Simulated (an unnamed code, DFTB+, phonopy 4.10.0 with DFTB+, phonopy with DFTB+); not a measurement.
# SrBi3 (Pm-3m): a ladder of cost for phonons, part 2 of 3

What does a cheap method lose on the vibrations of SrBi3 (Pm-3m)?

unnamed code; DFT LDA, scalar-relativistic, plane waves, PAW (first level; the others are named where they enter).

So far. Step 2 (A first look): No gap opens on this mesh, so smearing is kept; the start stands at -3.3 GPa. Step 4 (Tight relaxation): The pressure is down to 0.008 GPa, small enough for phonons.

## 5. Linear response in the unnamed code

Linear response needs no supercell and no finite shift, so it serves as the reference.

input.yaml

```yaml
crystal:
  lattice:
    - [4.9349809323, 0.0, 0.0]
    - [0.0, 4.9349809323, 0.0]
    - [0.0, 0.0, 4.9349809323]
  atoms:
    - { symbol: Sr, position: [0.0, 0.0, 0.0] }
    - { symbol: Bi, position: [0.5, 0.5, 0.0] }
    - { symbol: Bi, position: [0.5, 0.0, 0.5] }
    - { symbol: Bi, position: [0.0, 0.5, 0.5] }
kpoints:
  mp_grid: { grid: [8, 8, 8] }
hamiltonian:
  xc: lda
scf:
  occupations: { method: methfessel_paxton, width: 0.15 }
output:
  eigenvalues: true
phonons:
  method: dfpt
  qmesh: [2, 2, 2]
  temperatures: { t_max: 1000, t_step: 50 }
  qpath:
    path:
      - [[0.0, 0.0, 0.0], [0.0, 0.5, 0.0], [0.5, 0.5, 0.0], [0.0, 0.0, 0.0], [0.5, 0.5, 0.5], [0.0, 0.5, 0.0]]
      - [[0.5, 0.5, 0.5], [0.5, 0.5, 0.0]]
    npoints: 12
```

Run with:

```bash
$ dft run input.yaml --threads 2 --pin off --max-ram 5120MiB --backend cpu --events-out ev --progress --plain --runs-dir out
```

Numbers of over 12 decimals in the logs are rounded to 6 here.

The log of the run:

```text
[...]
Crystal: 4 atoms, lattice volume = 120.187 Å³
Basis set: ecut = 420 eV, 2373 PW (Γ), exchange–correlation on 72×72×72 points (8 copies of the dense FFT grid, shifted against one another)
Bands: 33, of which v1, the nominal top of the filled ones, is band 28 counted from 1 (27 counted from 0)
Symmetry: 48 space group operations
k-points: 35 of 512
[...]
SCF iter   1: F=—  HF=-39703.978965 eV  |F-HF|=—  |Δ(HF+E_count)|=         —  Δρ=4.13e-3  dr2=1.99e-2  ethr=1.77e-3  ⟨swp⟩=8.3  Hψ=5937  notcnv=0
[...]
SCF iter  10: F=-39703.973860 eV  HF=-39703.973860 eV  |F-HF|=7.28e-12  |Δ(HF+E_count)|=  9.46e-11  S|Δr|=    0.00e0  Δρ=3.36e-8  dr2=2.20e-12  ethr=1.00e-12  ⟨swp⟩=8.6  Hψ=6540  notcnv=0
SCF 1 converged in 10 iterations: F = -39703.973860 eV  dr2 = 2.20e-12
[...]
phonons: the bands overlap, so this run is a metal and interpolates without the dipole-dipole term. If the crystal is really an insulator or semiconductor, its LO-TO splitting is missing
NSCF: frozen V_eff on 35 k-points
WARN: eigensolver did not converge in 8 slots of this pass, the one above among them; of largest residual over every band (k=29): 1 band(s) unlocked (lowest unlocked band 32, counted from 0; max residual 2.12e-4 eV among the unlocked bands, 2.12e-4 eV over every band); of lowest unlocked band (k=0): band 32
[...]
DFPT response loops at q = (0, 0, 0) (fractional): preconditioner auto → Kerker (q_TF=auto, 2.395 Å⁻¹) (partly filled bands, converged f_vac=0.000); β = 1.00, the filter's whole step (`scf.mixing.beta` (0.50) is not read by the response loops under this deck's `scf.mixing.preconditioner`; to damp them name `kerker` or `kerker_dos`, under which they read `scf.mixing.beta`, and type it under 1.00, their step now; both keys bind the ground state too); Broyden in place of MSR1
[...]
SCF converged after 10 iterations
[...]
Free energy (F): -39703.973860 eV
[...]
Internal energy: -39703.971606 eV  (E = F + TS)
E sigma→0 (E₀):  -39703.973297 eV
Entropy (-TS):   -0.002255 eV (-0.564 meV/atom)
Fermi energy:    11.377962 eV
[...]
--- Band table (eV; the first three rows and the last of 35) ---
  k-point 0: bands = [... 24 lower, 7.8487, 11.8715, 11.8715, 11.8715, 12.9687, 13.5263, 13.5263, 14.1715, ... 1 higher]
  k-point 1: bands = [... 24 lower, 8.0190, 11.2241, 11.5607, 11.5607, 13.1745, 13.4786, 14.1243, 14.1785, ... 1 higher]
  k-point 2: bands = [... 24 lower, 8.4743, 10.3774, 11.0143, 11.0143, 12.4581, 13.7554, 13.7554, 14.1908, ... 1 higher]
  k-point 34: bands = [... 24 lower, 7.6017, 7.6017, 12.8999, 15.0323, 15.0323, 15.0323, 15.0528, 15.0528, ... 1 higher]
--- Phonons (Γ-DFPT): 3 representative perturbations + reference (Σ response iterations 9) ---
  ASR residual: 5.091e-5 → 0.000e0 eV/Å²; symmetrization residual: 4.649e-6 eV/Å²
  ASR residual per site (eV/Å²): 5.09e-5 4.04e-5 4.04e-5 4.04e-5
  Γ frequencies (cm⁻¹): 0.00 0.00 0.00 62.41 62.41 62.41 63.05 63.05 63.05 121.32 121.32 121.32
--- Phonons (arbitrary-q DFPT): 4 irreducible q on the 2×2×2 mesh ---
  q = [0.0000, 0.0000, 0.0000] (star 1, of the zone-centre solve; hermiticity 2.40e-6, symmetrization 2.21e-12): -0.00 -0.00 0.00 62.41 62.41 62.41 63.05 63.05 63.05 121.32 121.32 121.32
  q = [0.0000, 0.0000, -0.5000] (star 3, 7 solved perturbations in 775 linear systems a pass and spin channel, the states on 125 of 512 k-point pairs; hermiticity 9.10e-6, symmetrization 5.12e-12): 31.27 31.27 43.70 43.70 54.53 65.78 65.78 70.24 73.81 87.31 110.68 110.68
[...]
sum rule: each row above includes the acoustic sum rule's correction from the zone centre's row sums; it moved no ω² by more than (0.40 cm⁻¹)²
  mesh force constants: q→R imaginary residual 2.32e-17; ASR residual 5.091e-5 → 0.000e0 eV/Å²; symmetrization residual 3.997e-15 eV/Å²
  interpolated dispersion: 74 rows × 12 modes
  density of states and harmonic sums: on the 14×14×14 q-mesh, interpolated from the force constants of a 2×2×2 supercell (no non-analytic term)
  largest difference from the sums on the solved wave vectors: F 2.34e-1 eV, S 2.92e-4 and C_V 5.77e-5 eV/K
  zero-point energy: 0.048600 eV/cell   skipped modes (ω ≤ 0): 15, of them read as no rigid motion or as one in doubt: 12 (7.981e-2 modes/cell left out, lowest -16.94 cm⁻¹)   left out of the sums: 6.74e-3 of the cell's modes: C_V's classical limit lies that fraction below 3 k_B per atom; for a crystal, a wire or a layer, F and S can be off by more, and a phonons.interpolated_qmesh denser along its periods is the remedy for the sampling
```

Wall time 5.6 min (2 threads of Intel Xeon Platinum 8488C (Sapphire Rapids), shared host); peak memory 1.6 GiB.

Numbers from this step:

```
sum-rule residual before enforcement                               : 5.09e-5 eV/Å²
lowest frequency on the path                                       : -16.94 cm⁻¹
share of modes beyond 3i cm⁻¹ on the dense interpolated mesh       : 0.0068
highest optical zone-centre mode (no LO-TO term)                   : 121.3 cm⁻¹
lowest optical zone-centre mode                                    : 62.41 cm⁻¹
lowest mode on the q mesh (acoustic ones at the zone centre apart) : -16.94 cm⁻¹
```

Frequencies (cm⁻¹) at each irreducible wavevector; negative means imaginary. Frequencies by wavevector:

```
 q (fractions)  star  mode 1  mode 2  mode 3  mode 4  mode 10  mode 11  mode 12
         0 0 0     1       0       0       0   62.41    121.3    121.3    121.3
      0 0 -0.5     3   31.27   31.27    43.7    43.7    87.31    110.7    110.7
   0 -0.5 -0.5     3  -16.94   42.61   43.38   43.38    90.57    115.6    115.6
-0.5 -0.5 -0.5     1   29.22   29.22   36.14   36.14    120.9    120.9    120.9
```

No LO-TO term; unit eigenvectors of the mass-weighted matrix. The modes at Γ (shares of kinetic energy by element, %):

```
mode  frequency (cm⁻¹)  Sr %  Bi %
   1               0.0    12    88
   2               0.0    12    88
   3               0.0    12    88
   4              62.4     8    92
   5              62.4     8    92
   6              62.4     8    92
   7              63.1     0   100
   8              63.1     0   100
   9              63.1     0   100
  10             121.3    79    21
  11             121.3    79    21
  12             121.3    79    21
```

Displacements in mode 5 (62.4 cm⁻¹), the largest set to 1:
```
Sr1  0.00 -0.09 -0.53
Bi2  0.00 -0.06  1.00
Bi3  0.00  0.16 -0.39
Bi4  0.01 -0.06 -0.39
```

Displacements in mode 12 (121.3 cm⁻¹), the largest set to 1:
```
Sr1  0.00 -0.02  1.00
Bi2  0.00  0.00  0.04
Bi3  0.00  0.00 -0.23
Bi4  0.00  0.00 -0.23
```

The lowest mode on the 2×2×2 mesh, acoustic ones at Γ apart, is imaginary, 17i cm⁻¹.

## 6. Displaced cells, DFTB+ GFN1-xTB

Moving one atom of a 2×2×2 supercell by 0.03 Å and reading all forces gives a row of force constants; symmetry keeps the number of cells small. Extended tight binding keeps a minimal basis and fitted matrix elements, to save cost against DFT; its parameters were fitted to molecules.

This step: GFN1-xTB tight binding, periodic (DFTB+ 25.1).

forces.py

```python
import os
import numpy as np
from ase.io import read, write
from ase.units import Rydberg
from ase.calculators.dftb import Dftb
from glob import glob

def calculator(label):
    return Dftb(label=label, directory=label, kpts={'size': (4, 4, 4), 'gamma': True}, Hamiltonian_='xTB', Hamiltonian_Method='GFN1-xTB', Hamiltonian_SCCTolerance=1e-8, Hamiltonian_MaxSCCIterations=200, Hamiltonian_Filling='Fermi { Temperature [K] = 1160 }', Hamiltonian_Mixer='Broyden { MixingParameter = 0.1 }')

forces = []
for name in sorted(glob('POSCAR-*')):
    atoms = read(name, format='vasp')
    atoms.calc = calculator(name.replace('POSCAR', 'disp'))
    forces.append(atoms.get_forces())
    print(name, 'energy', round(atoms.get_potential_energy(), 6), 'eV  largest force', round(float(abs(forces[-1]).max()), 5), 'eV/A', flush=True)
np.save('forces.npy', np.array(forces))
```

POSCAR

```
Sr Bi
 1.0000000000000000
     4.9349809323000002    0.0000000000000000    0.0000000000000000
     0.0000000000000000    4.9349809323000002    0.0000000000000000
     0.0000000000000000    0.0000000000000000    4.9349809323000002
 Sr  Bi 
   1   3
Direct
  0.0000000000000000  0.0000000000000000  0.0000000000000000
  0.5000000000000000  0.5000000000000000  0.0000000000000000
  0.5000000000000000  0.0000000000000000  0.5000000000000000
  0.0000000000000000  0.5000000000000000  0.5000000000000000
```

displace.py

```python
import phonopy
from phonopy.interface.calculator import read_crystal_structure, write_supercells_with_displacements
cell, info = read_crystal_structure('POSCAR', interface_mode='vasp')
ph = phonopy.Phonopy(cell, supercell_matrix=[2, 2, 2], primitive_matrix='P')
ph.generate_displacements(distance=0.03)
write_supercells_with_displacements('vasp', ph.supercell, ph.supercells_with_displacements)
ph.save('phonopy_disp.yaml')
print(len(ph.supercells_with_displacements), 'displaced supercells of', len(ph.supercell), 'atoms')
```

Run with:

```bash
$ python displace.py
$ OMP_NUM_THREADS=2 python forces.py
```

The log of the run:

```text
POSCAR-001 energy -1584.189569 eV  largest force 0.15235 eV/A
POSCAR-002 energy -1584.190808 eV  largest force 0.06126 eV/A
```

The largest force components lie between 0.061 and 0.15 eV/Å.

## 7. From forces to phonons, DFTB+ GFN1-xTB

Forces over shifts give the constants, symmetry fills in the rest, and the drift of the forces is removed so that the acoustic modes vanish at Γ. Only wavevectors that fit the supercell are exact.

phonons.py

```python
import numpy as np
import phonopy

ph = phonopy.load('phonopy_disp.yaml', produce_fc=False, is_nac=False)
f = np.load('forces.npy')
ph.forces = f - f.mean(axis=1, keepdims=True)
ph.produce_force_constants()
ph.symmetrize_force_constants()
ph.run_mesh([2, 2, 2], is_gamma_center=True)
m = ph.get_mesh_dict()
for q, w, x in zip(m['qpoints'], m['weights'], m['frequencies']):
    print('q', np.round(q, 4), 'weight', w, 'THz', np.round(x, 3))
ph.run_mesh([15, 15, 15], is_gamma_center=True)
ph.run_thermal_properties(temperatures=[100, 300], cutoff_frequency=0.05)
for t, F, S, C in zip(*ph.thermal_properties.thermal_properties):
    print(f'T {t:.0f} K  F {F:.3f} kJ/mol  S {S:.3f} J/K/mol  Cv {C:.3f} J/K/mol')
```

Run with:

```bash
$ python phonons.py
```

The log of the run:

```text
<dir> DeprecationWarning: get_mesh_dict() is deprecated. Use the mesh property to access the Mesh result object; its qpoints, weights, frequencies, eigenvectors, and group_velocities attributes replace the dict keys.
  m = ph.get_mesh_dict()
q [0. 0. 0.] weight 1 THz [-0.     0.     0.     1.914  1.914  1.914  2.241  2.241  2.241  3.314
  3.314  3.314]
q [-0.5  0.   0. ] weight 3 THz [0.731 0.731 1.271 1.271 1.337 1.766 1.916 1.916 2.468 2.936 2.936 4.529]
q [-0.5 -0.5  0. ] weight 3 THz [0.253 0.965 1.67  1.67  1.678 1.699 1.699 1.805 2.052 2.655 4.661 4.661]
q [-0.5 -0.5 -0.5] weight 1 THz [1.227 1.227 1.492 1.492 1.492 1.588 1.588 1.588 3.379 4.784 4.784 4.784]
T 100 K  F -0.873 kJ/mol  S 119.135 J/K/mol  Cv 90.001 J/K/mol
T 300 K  F -36.946 kJ/mol  S 224.149 J/K/mol  Cv 98.551 J/K/mol
```

Worked out from the results:

| Quantity | Value |
| --- | --- |
| share of modes beyond 3i cm⁻¹ on the dense interpolated mesh | 0 |
| mean frequency | 70.7 cm⁻¹ |
| Debye temperature (second moment) | 149 K |
| logarithmic mean frequency | 60.3 cm⁻¹ |
| lowest frequency on the path | 0 cm⁻¹ |
| highest optical zone-centre mode (no LO-TO term) | 110.6 cm⁻¹ |
| lowest optical zone-centre mode | 63.85 cm⁻¹ |
| lowest mode on the q mesh (acoustic ones at the zone centre apart) | 8.44 cm⁻¹ |
| zero-point energy per atom | 13.14 meV |
| heat capacity at 300 K | 24.64 J/(mol atoms K) |
| vibrational entropy at 300 K | 56.08 J/(mol atoms K) |

No LO-TO term; unit eigenvectors of the mass-weighted matrix. Modes at Γ, with each element's share of the kinetic energy:

```
mode  frequency (cm⁻¹)  symmetry  Sr %  Bi %
   1               0.0       T1u    12    88
   2               0.0       T1u    12    88
   3               0.0       T1u    12    88
   4              63.8       T2u     0   100
   5              63.8       T2u     0   100
   6              63.8       T2u     0   100
   7              74.7       T1u    43    57
   8              74.7       T1u    43    57
   9              74.7       T1u    43    57
  10             110.6       T1u    45    55
  11             110.6       T1u    45    55
  12             110.6       T1u    45    55
```

Displacements in mode 5 (63.8 cm⁻¹), the largest set to 1:
```
Sr1  0.00  0.00  0.00
Bi2  0.04  0.74  0.00
Bi3 -0.04  0.00 -1.00
Bi4  0.00 -0.74  1.00
```

Displacements in mode 9 (74.7 cm⁻¹), the largest set to 1:
```
Sr1  0.09 -0.32 -1.00
Bi2  0.01 -0.05  0.72
Bi3  0.01  0.23 -0.15
Bi4 -0.06 -0.05 -0.15
```

Frequencies (cm⁻¹) at each irreducible wavevector; negative means imaginary. Frequencies by wavevector:

```
 q (fractions)  star  mode 1  mode 2  mode 3  mode 4  mode 10  mode 11  mode 12
         0 0 0     1       0       0       0   63.85    110.6    110.6    110.6
      -0.5 0 0     3   24.39   24.39   42.39   42.39    97.94    97.94    151.1
   -0.5 -0.5 0     3    8.44   32.19    55.7    55.7    88.56    155.5    155.5
-0.5 -0.5 -0.5     1   40.92   40.92   49.76   49.76    159.6    159.6    159.6
```

Phonopy, no LO-TO term. The phonon branches at the labelled points (cm⁻¹):

```
    point  branch 1  branch 2  branch 3  branch 4  branch 9  branch 10  branch 11  branch 12
        Γ         0         0         0        64        75        111        111        111
  halfway        14        14        40        59        82        104        104        128
        X        24        24        42        42        82         98         98        151
  halfway        14        28        49        52        73         94        130        153
        M         8        32        56        56        68         89        156        156
  halfway        22        22        48        57        79         99        127        130
        Γ         0         0         0        64        75        111        111        111
  halfway        22        22        52        52        80        126        131        131
        R        41        41        50        50       113        160        160        160
  halfway        22        24        46        54        82        129        131        156
        X        24        24        42        42        82         98         98        151
jump to R        41        41        50        50       113        160        160        160
  halfway        30        30        52        52        96        130        158        158
        M         8        32        56        56        68         89        156        156
```

The phonon density of states has structure finer than the step of the table below, so its rows give means over 10 cm⁻¹, whole bins alone (the curve runs from -10 to 173 cm⁻¹). Peaks (cm⁻¹: height): Bi 21.1: 0.168, 55.7: 0.423; Sr 51.1: 0.0116, 102.9: 0.0545, 116.7: 0.0795, 132.9: 0.0836, 147.8: 0.0774.

Phonopy on the run's constants, 11x11x11 mesh, Gaussian sigma 2.0 cm-1. The phonon density of states by wavenumber; means over each step; values in 1/cm⁻¹/cell:

```
wavenumber (cm⁻¹)       Bi       Sr
                0   6.0e-4   7.4e-5
               10   0.0184   6.2e-4
               20    0.125  0.00195
               30   0.0526   2.2e-4
               40   0.0243  0.00120
               50    0.205  0.00977
               60    0.295  0.00721
               70   0.0731  0.00735
               80   0.0591  0.00295
               90  0.00999  0.00657
              100   0.0142   0.0414
              110   0.0106   0.0267
              120  0.00530   0.0381
              130  0.00263   0.0388
              140  0.00140   0.0258
              150  0.00267   0.0690
              160   9.7e-4   0.0225
```

Harmonic thermodynamic functions per atom, summed over the density of states scaled to three modes an atom; melting is ignored. Thermodynamic functions:

```
T (K)  F_vib (meV/atom)  S (J/mol-atom/K)  C_V (J/mol-atom/K)
    0             13.14                 0                   0
   50              9.77             15.67                17.7
  100              -2.3             29.82                22.5
  200            -42.54             46.15               24.27
  300            -95.85             56.08               24.64
  400            -157.8             63.19               24.77
  500            -226.3             68.72               24.83
  600            -299.9             73.25               24.87
  700            -377.9             77.09               24.89
  800            -459.6             80.41                24.9
  900            -544.4             83.34               24.91
 1000            -632.2             85.97               24.92
```

The top of the spectrum, reached at another wavevector, goes from 121 cm⁻¹ in the first level to 160 cm⁻¹ in the same cell, which was relaxed with LDA and not with GFN1-xTB. The imaginary modes of the first level are gone.

## 8. The two compared: unnamed-code LDA and DFTB+ GFN1-xTB

Modes are matched by rank at each shared wavevector, so modes of unlike symmetry can be paired where their order differs.

Numbers from this step:

```yaml
root_mean_square_difference: 17.51 cm⁻¹
largest_difference: 40.39 cm⁻¹
root_mean_square_difference_on_the_path: 15.4 cm⁻¹
largest_difference_on_the_path: 40.9 cm⁻¹
```

The 12 of 45 modes that differ most. Frequencies side by side:

```
q (reciprocal lattice)  mode  unnamed LDA (cm⁻¹)  DFTB+ GFN1-xTB (cm⁻¹)
              0 0 -0.5    11              110.7                  97.94
              0 0 -0.5    12              110.7                  151.1
           0 -0.5 -0.5     1             -16.94                   8.44
           0 -0.5 -0.5    11              115.6                  155.5
           0 -0.5 -0.5    12              115.6                  155.5
        -0.5 -0.5 -0.5     3              36.14                  49.76
        -0.5 -0.5 -0.5     4              36.14                  49.76
        -0.5 -0.5 -0.5     5              36.14                  49.76
        -0.5 -0.5 -0.5     9              82.73                  112.7
        -0.5 -0.5 -0.5    10              120.9                  159.6
        -0.5 -0.5 -0.5    11              120.9                  159.6
        -0.5 -0.5 -0.5    12              120.9                  159.6
```

Lines: unnamed-code LDA. The phonon branches at the labelled points (cm⁻¹):

```
  point  branch 1  branch 2  branch 3  branch 4  branch 9  branch 10  branch 11  branch 12
      Γ         0         0         0        62        63        121        121        121
halfway        17        17        41        56        67        109        116        116
      X        31        31        44        44        74         87        111        111
halfway        16        37        44        47        72        102        104        114
      M       -17        43        43        43        75         91        116        116
halfway        15        26        45        55        73        106        110        115
      Γ         0         0         0        62        63        121        121        121
halfway        23        23        43        43        75        101        115        115
      R        29        29        36        36        83        121        121        121
halfway        22        33        39        42        75        108        112        115
      X        31        31        44        44        74         87        111        111
      R        29        29        36        36        83        121        121        121
halfway        17        36        39        39        79        110        118        118
      M       -17        43        43        43        75         91        116        116
```

The same for DFTB+ GFN1-xTB:

```
point  branch 1  branch 2  branch 3  branch 4  branch 9  branch 10  branch 11  branch 12
    Γ         0         0         0        64        75        111        111        111
    X        24        24        42        42        82         98         98        151
    M         8        32        56        56        68         89        156        156
    Γ         0         0         0        64        75        111        111        111
    R        41        41        50        50       113        160        160        160
    X        24        24        42        42        82         98         98        151
    R        41        41        50        50       113        160        160        160
    M         8        32        56        56        68         89        156        156
```

Differences on the mesh leave out the acoustic modes at Γ and count each listed wavevector once.

The largest difference on the solved modes is 40.4 cm⁻¹, 33 % of the first level's highest frequency, between 111 and 151 cm⁻¹ as paired by rank.

(Part 2 of 3 ends here.)

[Host names and launcher messages were left out of these logs when they were recorded.]

[Logs are printed without paths, hosts, clocks, repeated set-up lines and the standing remarks that a program may print on its own settings, such as how far it seeks lower states.]

[Hosts, paths, dates, database ids (printed as entryN), source tags and the programs' standing remarks are cut or masked in the printed files.]
